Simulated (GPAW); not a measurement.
# Calculated records

## Optical response of WS2 (Tungstenite)

The structure is hexagonal, space group P6_3/mmc (No. 194). The conventional cell has a = 3.180 Å, b = 3.180 Å, c = 12.500 Å, α = 90.00°, β = 90.00°, γ = 120.00°. Nearest to W lie 6 S at 2.41 Å. Nearest to S lie 3 W at 2.41 Å. Farther neighbours and most contacts between anions are not listed.

```xyz
6
Lattice="3.1800 0.0000 0.0000 -1.5900 2.7540 0.0000 0.0000 0.0000 12.5000" Properties=species:S:1:pos:R:3 pbc="T T T"
W     1.5900    0.9180    9.3750
W     0.0000    1.8360    3.1250
S     1.5900    0.9180    4.6875
S     0.0000    1.8360   10.9375
S     1.5900    0.9180    1.5625
S     0.0000    1.8360    7.8125
```

* method: DFT, PBE, plane-wave PAW (GPAW data sets), scalar-relativistic, RPA, optical limit
* program: GPAW 26.7.0
* settings: response mesh 12×12×3, line width 0.12 eV, local field cutoff 70 eV, cutoff 550 eV, RPA kernel
* cost: 1 run, 1.8 min in all on 1 thread of Arm Neoverse V1, shared host (the runs of this entry)
* notes: The database entry behind the starting cell differs from later determinations by our own check (an axis about 1.4 % long against later determinations). In this version of GPAW the matrix elements of the optical limit are incomplete, which can lower ε − 1 by up to a tenth where first-row anions or d states rule, and shift it by more in d metals. Excitons and phonon-assisted transitions are missing; PBE gaps are as a rule too small, which pulls the onset down and ε∞ up. Distinct maxima of Im ε, read by a parabola through the highest points, lie at 3.04 eV (16), 3.35 eV (17), 4.65 eV (13) and 5.97 eV (8.9) for E ∥ x. Spin-orbit coupling is left out although heavy atoms are present.
* electronic dielectric constant ε∞, mean over x, y and z (by symmetry where fewer were run) (RPA): 9.88
* main peak of Im epsilon, first axis: 3.35 eV

At this level (PBE, RPA) WS2 has a mean ε∞ = 9.88 and n = 3.59 at 1550 nm (E ∥ x), and Im ε peaks at 3.4 eV (E ∥ x). Local fields change the static value along x from 13.11 to 12.26 (-6 %).

[Machine, clock and banner lines and Python warnings are left out of the logs.]

[Logs are printed without paths, hosts, clocks, repeated set-up lines and the standing remarks that a program may print on its own settings, such as how far it seeks lower states.]

[Hosts, paths, dates, database ids (printed as entryN), source tags and the programs' standing remarks are cut or masked in the printed files.]
